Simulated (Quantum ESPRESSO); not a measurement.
# Collinear magnetic orders of FeAgO2 with Quantum ESPRESSO

Does FeAgO2 prefer parallel or opposed moments?

Calculated with Quantum ESPRESSO 7.5; LDA with U = 4.5 eV on Fe d (ortho-atomic projectors); plane waves with GBRV 1.5 LDA potentials, no spin-orbit coupling.

Most raw output is cut from this account.

### Step 1. Set-up

The structure is trigonal, space group R-3m (No. 166). The conventional cell has a = 3.039 Å, b = 3.039 Å, c = 18.590 Å, α = 90.00°, β = 90.00°, γ = 120.00°. Fe has 6 O at 2.04 Å nearest. Nearest to Ag lie 2 O at 2.07 Å. O has 3 Fe at 2.04 Å and 1 Ag at 2.07 Å nearest. Farther neighbours and most contacts between anions are not listed.

The cell comes from the Crystallography Open Database.

### Step 2. Run 1, typed as ferro +

The signs are those of the starting moments on the seeded atoms, the atoms that are given a moment.

Input file pw.in:

```
&CONTROL
  calculation = 'scf'
  prefix = 'pwscf'
  outdir = './tmp'
  pseudo_dir = './pseudo'
  disk_io = 'nowf'
/
&SYSTEM
  ibrav = 0
  nat = 4
  ntyp = 3
  ecutwfc = 40
  ecutrho = 280
  nbnd = 34
  occupations = 'smearing'
  smearing = 'fd'
  degauss = 0.00367493
  nspin = 2
  starting_magnetization(1) = 0.25
  starting_magnetization(2) = 0
  starting_magnetization(3) = 0
/
&ELECTRONS
  conv_thr = 8d-09
  electron_maxstep = 150
  mixing_beta = 0.3
/
ATOMIC_SPECIES
Fe     55.8450 fe_lda_v1.5.uspp.F.UPF
Ag    107.8682 ag_lda_v1.4.uspp.F.UPF
O      15.9990 o_lda_v1.2.uspp.F.UPF
CELL_PARAMETERS angstrom
   1.5195500000    0.8773126015    6.1966666667
  -1.5195500000    0.8773126015    6.1966666667
   0.0000000000   -1.7546252031    6.1966666667
ATOMIC_POSITIONS crystal
Fe      0.5000000000    0.5000000000    0.5000000000
Ag      0.0000000000    0.0000000000    0.0000000000
O       0.1112000000    0.1112000000    0.1112000000
O       0.8888000000    0.8888000000    0.8888000000
K_POINTS automatic
8 8 8 0 0 0
HUBBARD {ortho-atomic}
U Fe-3d 4.5000
```

Started as:

```console
$ OMP_NUM_THREADS=1 mpirun -n 4 pw.x -nk 4 -in pw.in > pw.out
```

It took 2.2 min on 4 MPI ranks of Arm Neoverse V2, shared host; peak memory 0.57 GiB.

Spin moment in the atom's sphere by atom:

```csv
atom,spin moment in the atom's sphere (μB)
Fe1,3.97
Ag2,0.04
O3,0.29
O4,0.29
```

Numbers from this step:

```
smearing term TS       : 2.32e-6 eV
magnetization          : 5 μB
absolute magnetization : 5.001 μB
final state            : ferromagnetic
```

Spin density in the ac plane of the conventional cell at fractional y = 0.000, with atoms of Fe and Ag and O within 0.2 Å of it.

Ten even steps from '0' (0.00 × 1e0 e/Å³) to '9' (5.79 × 1e0 e/Å³), each cell a mean:
```
00000000000000
00000000000000
00000000000000
00000000000000
00000000000000
00000000000000
00000000000000
00000000000000
00000000000000
00000000000000
00000000000000
97300000000138
64100000000025
00000000000000
00000000000000
00000000000000
00000000000000
00000000000000
00000000000000
00000000000000
00000000000000
00000000000000
00000000000000
00000000000000
```
Columns run along a (3.0 Å), rows up along c (18.6 Å), edges of the conventional cell, whose origin can differ from the input's. Atoms in or near the plane, at fractional coordinates: Fe at (0.00, 0.50), Ag at (0.00, 0.00), O at (0.00, 0.11), O at (0.00, 0.89).

Valence density in the ac plane of the conventional cell at fractional y = 0.000, with atoms of Fe and Ag and O within 0.2 Å of it. It is the smooth field of the valence electrons, not physical close to the nuclei.

Values in e/Å³, 24 rows by 14 columns, each cell a mean:
```
 8  8  5  2  1  0  0  0  0  0  1  3  6  8
 1  1  1  0  0  0  0  0  0  0  0  0  1  1
 6  5  3  1  0  0  0  0  0  0  1  2  4  6
 2  1  1  1  0  0  0  0  0  0  0  1  1  1
 0  0  0  0  0  0  1  1  1  0  0  0  0  0
 0  0  0  0  0  0  0  0  0  0  0  0  0  0
 0  0  0  0  0  0  0  0  0  0  0  0  0  0
 0  0  0  0  0  1  1  1  1  1  0  0  0  0
 0  0  0  0  0  0  1  1  1  0  0  0  0  0
 0  0  0  0  0  0  0  0  0  0  0  0  0  0
 0  0  0  0  0  0  0  0  0  0  0  0  0  0
15 13  6  1  0  0  0  0  0  0  1  2  8 14
11  9  4  1  0  0  0  0  0  0  0  1  5 10
 0  0  0  0  0  0  0  0  0  0  0  0  0  0
 0  0  0  0  0  0  0  0  0  0  0  0  0  0
 0  0  0  0  0  1  1  1  1  1  0  0  0  0
 0  0  0  0  0  0  1  1  1  0  0  0  0  0
 0  0  0  0  0  0  0  0  0  0  0  0  0  0
 0  0  0  0  0  0  0  1  0  0  0  0  0  0
 0  0  0  0  0  0  1  1  0  0  0  0  0  0
 3  2  1  1  0  0  0  0  0  0  0  1  2  2
 5  5  3  1  0  0  0  0  0  0  1  1  3  5
 1  1  1  0  0  0  0  0  0  0  0  0  1  1
 9 10  7  3  1  0  0  0  0  0  1  4  8 10
```
Columns run along a (3.0 Å), rows up along c (18.6 Å), edges of the conventional cell, whose origin can differ from the input's. Atoms in or near the plane, at fractional coordinates: Fe at (0.00, 0.50), Ag at (0.00, 0.00), O at (0.00, 0.11), O at (0.00, 0.89).

### Step 3. Run 2, typed as antiferro q=(1/2,1/2,1/2) +−

The cell is doubled to 8 atoms to hold this order. The wavevector q is in fractions of the reciprocal vectors of the crystal's primitive cell, as the cells of these inputs are built from it; moments change sign between cells as cos(2π q·R).

Input file pw.in:

```
&CONTROL
  calculation = 'scf'
  prefix = 'pwscf'
  outdir = './tmp'
  pseudo_dir = './pseudo'
  disk_io = 'nowf'
/
&SYSTEM
  ibrav = 0
  nat = 8
  ntyp = 4
  ecutwfc = 40
  ecutrho = 280
  nbnd = 60
  occupations = 'smearing'
  smearing = 'fd'
  degauss = 0.00367493
  nspin = 2
  starting_magnetization(1) = 0.25
  starting_magnetization(2) = -0.25
  starting_magnetization(3) = 0
  starting_magnetization(4) = 0
/
&ELECTRONS
  conv_thr = 1.6d-08
  electron_maxstep = 150
  mixing_beta = 0.3
/
ATOMIC_SPECIES
Fe1    55.8450 fe_lda_v1.5.uspp.F.UPF
Fe2    55.8450 fe_lda_v1.5.uspp.F.UPF
Ag    107.8682 ag_lda_v1.4.uspp.F.UPF
O      15.9990 o_lda_v1.2.uspp.F.UPF
CELL_PARAMETERS angstrom
   3.0391000000    1.7546252030   12.3933333334
   0.0000000000    1.7546252030   12.3933333334
   1.5195500000   -0.8773126016   12.3933333334
ATOMIC_POSITIONS crystal
Fe1     0.7500000000    0.5000000000    0.5000000000
Fe2     0.2500000000    0.5000000000    0.5000000000
Ag      0.0000000000    0.0000000000    0.0000000000
Ag      0.5000000000    0.0000000000    0.0000000000
O       0.9444000000    0.1112000000    0.1112000000
O       0.4444000000    0.1112000000    0.1112000000
O       0.5556000000    0.8888000000    0.8888000000
O       0.0556000000    0.8888000000    0.8888000000
K_POINTS automatic
4 8 8 0 0 0
HUBBARD {ortho-atomic}
U Fe1-3d 4.5000
U Fe2-3d 4.5000
```

It took 20 min on 4 MPI ranks; peak memory 1.7 GiB; 79 min of CPU time.

Spin moment in the atom's sphere by atom:

```csv
atom,spin moment in the atom's sphere (μB)
Fe1,3.96
Fe2,-3.96
Ag3,0.00
Ag4,0.00
O5,-0.28
O6,0.28
O7,-0.28
O8,0.28
```

This step gave:

```
smearing term TS       : 5.94e-7 eV
magnetization          : 0 μB
absolute magnetization : 9.832 μB
final state            : antiferromagnetic
```

Spin density in the bc plane at fractional x = 0.000, with atoms of Ag and O within 0.2 Å of it.

Values in e/Å³, 13 rows by 16 columns, each cell a mean:
```
 0.01  0.00 -0.07 -0.16 -0.03 -0.03  0.00  0.00  0.01  0.01  0.01  0.01  0.00  0.20  0.25  0.02
 0.03  0.00  0.00 -0.02 -0.05 -0.04 -0.07 -0.01  0.00  0.00 -0.01  0.00  0.02  0.01  0.16  0.30
 0.19  0.04 -0.01 -0.01 -0.01 -0.01 -0.06 -0.18 -0.05 -0.01 -0.01  0.00  0.00  0.01  0.00  0.06
 0.03  0.06  0.02  0.00  0.00 -0.01 -0.01 -0.09 -0.35 -0.14 -0.01  0.01  0.01  0.00  0.00  0.00
 0.01  0.06  0.03  0.01  0.00  0.00  0.00 -0.01 -0.10 -0.46 -0.23 -0.01 -0.01 -0.01  0.00  0.00
 0.01  0.01  0.10  0.10  0.01  0.00  0.00  0.01  0.00 -0.06 -0.39 -0.28 -0.03  0.00  0.01  0.01
 0.00 -0.01  0.01  0.18  0.28  0.05  0.00  0.00  0.00  0.00 -0.02 -0.21 -0.22 -0.03  0.01  0.00
-0.01 -0.01  0.00  0.01  0.19  0.45  0.12  0.00  0.00 -0.01  0.00  0.00 -0.06 -0.11 -0.02 -0.01
 0.00  0.01  0.01  0.01  0.00  0.13  0.47  0.17  0.01  0.01  0.00  0.00 -0.01 -0.03 -0.05 -0.02
 0.00  0.00  0.00 -0.01 -0.01  0.00  0.08  0.33  0.15  0.01  0.01  0.01  0.00 -0.01 -0.07 -0.04
-0.12  0.00 -0.01 -0.01  0.00  0.01  0.01  0.02  0.15  0.09  0.01  0.01  0.01  0.01 -0.01 -0.18
-0.24 -0.24 -0.02 -0.01 -0.01  0.01  0.00  0.00  0.00  0.06  0.05  0.05  0.03  0.01  0.00 -0.01
-0.01 -0.16 -0.26 -0.01 -0.01 -0.01 -0.02 -0.01  0.00  0.01  0.02  0.02  0.13  0.12  0.01  0.00
```
Columns run along b (12.5 Å), rows up along c (12.5 Å). Atoms in or near the plane, at fractional coordinates: Ag at (0.00, 0.00), O at (0.11, 0.11), O at (0.89, 0.89).

Valence density in the bc plane at fractional x = 0.000, with atoms of Ag and O within 0.2 Å of it. It is the smooth field of the valence electrons, not physical close to the nuclei.

Ten steps, logarithmic in the rise over the least value, from '0' (0 e/Å³) to '9' (13 e/Å³), each cell a mean:
```
99854677521000000111000000125786458
79996346653211000001100000002478754
45899743455322110000111000000136886
74479974234432221100011100000002478
77534787522333333210000111000000136
46653356642122223432100011100000002
13455323454211122344321001111000000
01234432133321001135542100011100000
00122333111222100012455321000110000
00012233210012110000135542100011100
00001233221000111000012454210000110
10000123432100001100001234431000011
11000012344210000111000112332110000
01110001235542000001110011233211000
00011000013455210000122101233221100
00001110001245531100012321123332110
00000011100123554211002343212444311
10000001110001234432211235542245542
31000000011100012343222123676434665
75200000001110001123333322368863467
88631000000111000011223444336998546
57875200000001110000112245543589974
64688631000000011000001124666448999
97457864200000001100000011367754799
```
Columns run along b (12.5 Å), rows up along c (12.5 Å). Atoms in or near the plane, at fractional coordinates: Ag at (0.00, 0.00), O at (0.11, 0.11), O at (0.89, 0.89).

### Step 4. Start 3: antiferro q=(0,0,1/2) +−

The cell is doubled to 8 atoms to hold this order.

Input file pw.in:

```
&CONTROL
  calculation = 'scf'
  prefix = 'pwscf'
  outdir = './tmp'
  pseudo_dir = './pseudo'
  disk_io = 'nowf'
/
&SYSTEM
  ibrav = 0
  nat = 8
  ntyp = 4
  ecutwfc = 40
  ecutrho = 280
  nbnd = 60
  occupations = 'smearing'
  smearing = 'fd'
  degauss = 0.00367493
  nspin = 2
  starting_magnetization(1) = 0.25
  starting_magnetization(2) = -0.25
  starting_magnetization(3) = 0
  starting_magnetization(4) = 0
/
&ELECTRONS
  conv_thr = 1.6d-08
  electron_maxstep = 150
  mixing_beta = 0.3
/
ATOMIC_SPECIES
Fe1    55.8450 fe_lda_v1.5.uspp.F.UPF
Fe2    55.8450 fe_lda_v1.5.uspp.F.UPF
Ag    107.8682 ag_lda_v1.4.uspp.F.UPF
O      15.9990 o_lda_v1.2.uspp.F.UPF
CELL_PARAMETERS angstrom
   1.5195500000    0.8773126015    6.1966666667
  -1.5195500000    0.8773126015    6.1966666667
   0.0000000000   -3.5092504062   12.3933333334
ATOMIC_POSITIONS crystal
Fe1     0.5000000000    0.5000000000    0.2500000000
Fe2     0.5000000000    0.5000000000    0.7500000000
Ag      0.0000000000    0.0000000000    0.0000000000
Ag      0.0000000000    0.0000000000    0.5000000000
O       0.1112000000    0.1112000000    0.0556000000
O       0.1112000000    0.1112000000    0.5556000000
O       0.8888000000    0.8888000000    0.4444000000
O       0.8888000000    0.8888000000    0.9444000000
K_POINTS automatic
8 8 4 0 0 0
HUBBARD {ortho-atomic}
U Fe1-3d 4.5000
U Fe2-3d 4.5000
```

It took 11 min on 4 MPI ranks; peak memory 1.3 GiB; 44 min of CPU time.

Spin moment in the atom's sphere by atom:

```csv
atom,spin moment in the atom's sphere (μB)
Fe1,3.94
Fe2,-3.94
Ag3,0.00
Ag4,0.00
O5,0.09
O6,-0.09
O7,0.09
O8,-0.09
```

This step gave:

* smearing term TS: 7.61e-7 eV
* magnetization: 0 μB
* absolute magnetization: 8.967 μB
* final state: antiferromagnetic

### Step 5. Ranking

An order is kept where moments of 0.15 μB or more survive with the typed signs; meshes match where a doubled cell samples the same k points as the first cell.

Orders:

```csv
start,final state,typed order kept,energy over the lowest (meV a seeded atom),largest site moment (μB),net moment (μB a cell of the first run),mesh matched,CPU time (s)
ferro +,ferromagnetic,yes,21.27,3.968,5,yes,523.9
"antiferro q=(1/2,1/2,1/2) +-",antiferromagnetic,yes,14.21,3.964,0,yes,4716
"antiferro q=(0,0,1/2) +-",antiferromagnetic,yes,0,3.943,0,yes,2664
```

### Step 6. Couplings from the energies

E = −Σ J e·e over ordered pairs of unit vectors, so each pair counts twice. As many shells are taken as there are differences of energy, so the couplings are solved for and no residual tests the model; further shells are folded in, and shells whose pairs keep their relative signs in all orders cancel and are not probed. Couplings from the energies:

```csv
pair,distance (Å),neighbours an atom,J (meV)
Fe-Fe,3.039,6,-2.365
Fe-Fe,6.44,6,-0.5881
```

### Step 7. Occupations of the corrected shells in the lowest state

Occupations of the Hubbard shells:

```csv
block,type,shell,spin,electrons,occupation numbers
1,Fe1,3d,up,4.972,0.992 0.993 0.995 0.996 0.996
1,Fe1,3d,down,0.7439,0.059 0.076 0.086 0.256 0.267
2,Fe2,3d,up,0.7439,0.059 0.076 0.086 0.256 0.267
2,Fe2,3d,down,4.972,0.992 0.993 0.995 0.996 0.996
```

### Step 8. What came out

- lowest state found: antiferromagnetic (from antiferro q=(0,0,1/2) +-)
- largest site moment: 3.94 μB
- next state with moments: antiferromagnetic, 14.2 meV a seeded atom higher
- J of the weightiest shell (Fe-Fe, 3.04 Å; E = −Σ J e·e, ordered pairs): -2.36 meV

The largest moment changes by 0.61 % between the kept orders, as for well localised moments. Only these 3 starts were compared; other wavevectors, canted and longer-period orders were not.

[Logs and program files are shortened in this print: banners, set-up blocks, solver, clock and traceback lines can be left out without a mark of their own.]

[Logs are printed without paths, hosts, clocks, repeated set-up lines and the standing remarks that a program may print on its own settings, such as how far it seeks lower states.]

[Hosts, paths, dates, database ids (printed as entryN), source tags and the programs' standing remarks are cut or masked in the printed files.]

[Where a cell is said to come from a database of computed structures, the database is the Materials Project.]
